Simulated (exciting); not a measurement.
# Core excitons at the W L₃ edge of WN2, part 3 of 3

Aim: the W L₃ absorption edge of WN2 with the electron–hole interaction treated explicitly, and what each term of the kernel does.

exciting sodium; X-ray absorption, core-level Bethe-Salpeter equation, exchange and statically screened direct term, Tamm-Dancoff, all-electron LAPW+lo LDA.

So far. Step 6 (Exchange alone): Maxima (height): 2.6 eV (0.85). The spectrum is that of the independent-particle run within 1 %. Step 7 (Ground state with other settings): Against the second ground state the total energy moves by 8350 meV an atom and the gap by -0.94 eV.

### 8. Another input

In this try the input is made faulty on purpose, to show what that does.

The input, input.xml:

```
<input>
  <title>WN2</title>
  <structure speciespath="." autormt="false" epslat="1.0e-5">
    <crystal>
      <basevect>5.5228339973 0.0000000000 0.0000000000</basevect>
      <basevect>-2.7614169987 4.7829145426 0.0000000000</basevect>
      <basevect>0.0000000000 0.0000000000 14.6669134057</basevect>
    </crystal>
    <species speciesfile="W.xml" rmt="1.865">
      <atom coord="0.6666666667 0.3333333333 0.2500000000"/>
      <atom coord="0.3333333333 0.6666666667 0.7500000000"/>
    </species>
    <species speciesfile="N.xml" rmt="1.286">
      <atom coord="0.0000000000 0.0000000000 0.5904091000"/>
      <atom coord="0.0000000000 0.0000000000 0.4095909000"/>
      <atom coord="0.0000000000 0.0000000000 0.0904091000"/>
      <atom coord="0.0000000000 0.0000000000 0.9095909000"/>
    </species>
  </structure>
  <groundstate do="skip" xctype="LDA_PW" ngridk="6 6 2" rgkmax="3.5" gmaxvr="14" nempty="8" swidth="0.001" maxscl="100" epsengy="1e-5"/>
  <xs xstype="BSE" ngridk="5 5 2" ngridq="5 5 2" vkloff="0.097 0.273 0.493" rgkmax="3.5" nempty="36" gqmax="3" lmaxapwwf="5" lmaxemat="3" broad="0.09151" tevout="true">
    <energywindow intv="370.228 371.845" points="439"/>
    <screening screentype="full" nempty="55"/>
    <BSE xas="true" xasspecies="1" xasatom="1" xasedge="L3" bsetype="singlet" nstlxas="1 32"/>
    <qpointset>
      <qpoint>0 0 0</qpoint>
    </qpointset>
    <plan>
      <doonly task="xsgeneigvec"/>
      <doonly task="writepmatxs"/>
      <doonly task="scrgeneigvec"/>
      <doonly task="scrwritepmat"/>
      <doonly task="screen"/>
      <doonly task="scrcoulint"/>
    </plan>
  </xs>
</input>
```

The input, input.xml for the exchange start (cutoff and plan only):

```
  gqmax="2"
  <plan>
    <doonly task="exccoulint"/>
  </plan>
```

The input, input.xml for the last start (plan only):

```
  <plan>
    <doonly task="bse"/>
  </plan>
```

Launch:

```sh
$ OMP_NUM_THREADS=1 mpirun -n 4 exciting
$ OMP_NUM_THREADS=1 mpirun -n 4 exciting
$ OMP_NUM_THREADS=4 exciting
```

Numbers of over 12 decimals in the logs are rounded to 6 here.

Log:

```text
| EXCITING SODIUM started for task xsgeneigvec ( 301)                          =
One-shot GS runs for BSE calculations
One-shot GS runs for k+qmt/2 grids
Info(xsgeneigvec): Generating eigenvectors for Q-point      1
Info(xsgeneigvec): Generation of eigenvectors finished
| EXCITING SODIUM started for task writepmatxs ( 320)                          =
Info(writepmatxs): Momentum matrix elements finished
| EXCITING SODIUM started for task scrgeneigvec ( 401)                         =
One-shot GS runs for BSE calculations
One-shot GS runs for k+qmt/2 grids
[...]
Info(setup_bse_block): Setting up RR part of hamiltonian
Info(setup_bse_block): Singlet spin state
Info(bse): Diagonalizing RR Hamiltonian (TDA)
Info(bse): Invoking Lapack routine ZHEEVR
      6400 eigen solutions found in the interval:
         i1=       1 i2=    6400
Info(bse): Writing excition energies and oscillator strengths to text file.
Info(makespectrum_dist): Making spectrum using formula for coupling with time reversed AR basis.
Info(makespectrum_dist): Using formalism for vanishing momentum transfer.
Info(writederived): Writing quantities derived from the macroscopic dielectric function.
Info(bselauncher): Spectrum finished for iqmt=  1
Info(bselauncher): All done for BSE type singlet
```

Run time: 24 min. Hardware: 4 MPI ranks of Intel Xeon at 2.70GHz, shared host.

The input has a fault: the basis cutoff rgkmax is far too low. Against the singlet run the r.m.s. difference is 5 %. The highest maximum lies at 0.3 eV (0.95), against 0.4 eV (1.00). The first bright state moves from -0.43 to -0.74 eV. The lowest bare transition of this run lies at -0.38 eV, against 0.10. A small basis shifts bands and core levels against each other.

```csv
E (eV),first run,this run
-11.0,0.06,0.05
-10.0,0.07,0.06
-9.0,0.08,0.08
-8.0,0.10,0.10
-7.0,0.12,0.12
-6.0,0.15,0.15
-5.0,0.20,0.21
-4.0,0.28,0.28
-3.0,0.40,0.41
-2.0,0.58,0.59
-1.0,0.81,0.81
0.0,0.98,0.95
1.0,0.98,0.92
2.0,0.84,0.78
3.0,0.66,0.62
4.0,0.51,0.48
5.0,0.41,0.39
6.0,0.34,0.33
7.0,0.30,0.29
8.0,0.28,0.27
9.0,0.27,0.26
10.0,0.26,0.25
11.0,0.25,0.24
12.0,0.23,0.23
13.0,0.21,0.21
14.0,0.19,0.20
15.0,0.19,0.19
16.0,0.19,0.18
17.0,0.18,0.18
18.0,0.17,0.16
19.0,0.16,0.15
20.0,0.15,0.14
21.0,0.14,0.14
22.0,0.14,0.13
23.0,0.13,0.12
```

### 9. From independent particles to the full kernel

```csv
level,curve passes 0.15 (eV),highest maximum (eV),its height
IP,-4.0,2.6,0.85
RPA,-4.0,2.6,0.85
singlet,-6.0,0.4,1.00
```

```csv
E (eV),IP,RPA,singlet
-11.0,0.04,0.04,0.06
-10.0,0.05,0.05,0.07
-9.0,0.05,0.05,0.08
-8.0,0.06,0.06,0.10
-7.0,0.08,0.08,0.12
-6.0,0.09,0.09,0.15
-5.0,0.12,0.12,0.20
-4.0,0.15,0.15,0.28
-3.0,0.20,0.20,0.40
-2.0,0.28,0.28,0.58
-1.0,0.40,0.40,0.81
0.0,0.56,0.56,0.98
1.0,0.73,0.73,0.98
2.0,0.83,0.83,0.84
3.0,0.84,0.84,0.66
4.0,0.76,0.76,0.51
5.0,0.64,0.64,0.41
6.0,0.52,0.52,0.34
7.0,0.42,0.42,0.30
8.0,0.37,0.37,0.28
9.0,0.34,0.34,0.27
10.0,0.32,0.32,0.26
11.0,0.31,0.31,0.25
12.0,0.30,0.30,0.23
13.0,0.27,0.27,0.21
14.0,0.25,0.25,0.19
15.0,0.23,0.23,0.19
16.0,0.23,0.23,0.19
17.0,0.23,0.23,0.18
18.0,0.22,0.22,0.17
19.0,0.20,0.20,0.16
20.0,0.19,0.19,0.15
21.0,0.19,0.19,0.14
22.0,0.17,0.17,0.14
23.0,0.16,0.16,0.13
```

### 10. Summary of results

```yaml
absorber_and_edge: W L₃, atom 1
surroundings: 6 N at 2.09 Å (distorted trigonal prismatic, site symmetry -6m2)
first_bright_state: -0.43 eV from the Kohn–Sham onset, on this mesh
highest_maximum: 0.4 eV
cost_of_the_bse_run: 30 min on 4 MPI ranks of Intel Xeon at 2.70GHz, shared host; the last task ran on as many threads
```

Is a core exciton bound? Undecided on this mesh: the first bright state (over 5 % of the brightest) lies at -0.43 eV from the Kohn–Sham onset and at -0.54 eV from the lowest bare transition of its own mesh. Exchange alone changes the independent-particle spectrum by 0.0 % r.m.s. Binding energies aren't converged on 50 k points, and fine structure above the first lines is partly noise of the mesh. The kernel cutoff is low for a compact core orbital, so the effect of exchange is a lower bound. The zero comes from the unshifted 6×6×2 ground-state mesh; it is exact only where the band minimum lies on that mesh. The conduction states carry no spin here, so the exchange coupling to the spinor core hole is only partly held. This core level is treated alone, with no coupling to its spin–orbit partner. The Kohn–Sham onset, 10087 eV, is no photon energy (tabulated edge of the element: 10207 eV): the scale needs a rigid shift. Bands and screening come from semilocal DFT, whose small gap overscreens. Vibrations and energy-dependent lifetimes are left out. The structure is a Materials Project entry, computed there, and may be a hypothetical form.

[Banner, clock and machine lines of the logs are left out without a mark of their own.]

[Logs are printed without paths, hosts, clocks, repeated set-up lines and the standing remarks that a program may print on its own settings, such as how far it seeks lower states.]

[Hosts, paths, dates, database ids (printed as entryN), source tags and the programs' standing remarks are cut or masked in the printed files.]
